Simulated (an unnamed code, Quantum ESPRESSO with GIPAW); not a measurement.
# Ba2Sr2H16O12: predicting 17O parameters site by site

The structure was built from a prototype and need not be the compound's stable phase.

The model is Ba2Sr2H16O12, made from SrH4O3: 2 of 4 Sr replaced by Ba at random, relaxed by DFT.

```
Ba Sr H O
1.0
     7.56614   -0.00009    0.00152
    -0.00009    6.75242   -0.02068
    -0.00137   -0.01912    6.25046
Ba Sr H O
2 2 16 12
Direct
  0.49996 0.75627 0.35951
  0.99996 0.75629 0.35949
  0.99996 0.25501 0.63800
  0.49996 0.25500 0.63806
  0.24999 0.12382 0.31388
  0.74995 0.12381 0.31385
  0.25002 0.60139 0.70476
  0.74996 0.60133 0.70476
  0.24992 0.10605 0.96764
  0.74993 0.10611 0.96761
  0.24995 0.58761 0.01013
  0.74997 0.58752 0.01017
  0.39711 0.31888 0.12263
  0.89715 0.31890 0.12262
  0.10281 0.31888 0.12261
  0.60278 0.31891 0.12265
  0.10301 0.82802 0.87530
  0.60305 0.82796 0.87531
  0.39695 0.82801 0.87530
  0.89691 0.82799 0.87529
  0.24997 0.04950 0.44673
  0.74996 0.04949 0.44669
  0.24997 0.52903 0.56939
  0.74997 0.52904 0.56934
  0.24996 0.24864 0.94675
  0.74996 0.24871 0.94674
  0.24998 0.73055 0.03162
  0.74997 0.73046 0.03163
  0.99999 0.35920 0.21737
  0.49994 0.35920 0.21739
  0.50001 0.88789 0.79475
  0.99995 0.88790 0.79473
```

Atoms are numbered through the whole cell, in this order.

```csv
atom,surroundings,mean bond (Å)
O21 (×2),O bound to Ba2HSr2,2.362
O23 (×2),O bound to Ba2HSr2,2.376
O25 (×2),O bound to HSr2,2.126
O27 (×2),O bound to Ba2H,2.187
O29 (×2),O bound to BaH2Sr,1.893
O31 (×2),O bound to BaH2Sr,1.889
```

Q: Estimate the NMR parameters of these atoms (PBE; GIPAW shieldings, PAW field gradients).

σ_iso holds no macroscopic shape term. C_Q is for 17O.

```csv
atom,σ_iso (ppm),span (ppm),C_Q (MHz),η_Q
O21 (×2),121.3,184.5,-8.16,0.02
O23 (×2),120.8,197.4,-7.94,0.10
O25 (×2),175.8,99.2,-8.03,0.08
O27 (×2),153.3,129.7,-8.04,0.10
O29 (×2),199.6,23.4,6.80,0.77
O31 (×2),203.0,25.8,6.72,0.79
```

The arrangement drawn keeps symmetry (space group Pm), so this is one ordered variant and shows little of real disorder. The run imposed no symmetry, so it holds only roughly: small differences between like sites, and small couplings on sites of high symmetry, are numerical noise. In tests on four oxide crystals this set-up gave field gradients 4 to 9 % above those of a second PAW code at oxygen, and 6 % below at Al in corundum. Spin-orbit coupling is missing, which matters for the heavy atoms and their light neighbours. Semilocal functionals place the empty d states of Ba and Sr too low, which deshields neighbouring O and F too much. The k mesh (2×2×2, shifted) is coarse and was not converged for this cell. The reference line of 17O has a scatter of 5.0 ppm.

Simulated data, not a measurement (program: the unnamed code and Quantum ESPRESSO with GIPAW).

Wall times in the study that this comes from, which may hold more runs than are used here (PBE, BaSrH8O6, 32 atoms), on shared hosts:

| program | run | k-mesh | cutoff | hardware | wall time |
| --- | --- | --- | --- | --- | --- |
| unnamed code | SCF and fields at the nuclei | 3×3×3 | 420 eV | 4 threads of Arm Neoverse V1 | 28 s |

Each time is that of one step. Some steps read the files of earlier runs, which need not all be listed here.

[Logs are printed without paths, hosts, clocks, repeated set-up lines and the standing remarks that a program may print on its own settings, such as how far it seeks lower states.]

[Hosts, paths, dates, database ids (printed as entryN), source tags and the programs' standing remarks are cut or masked in the printed files.]

[Where a shifted k mesh is named, it is that of the shielding runs; field gradients and relaxations by the unnamed code can have run on the unshifted mesh.]

[This study's Quantum ESPRESSO runs used a patched development version (8.0dev).]
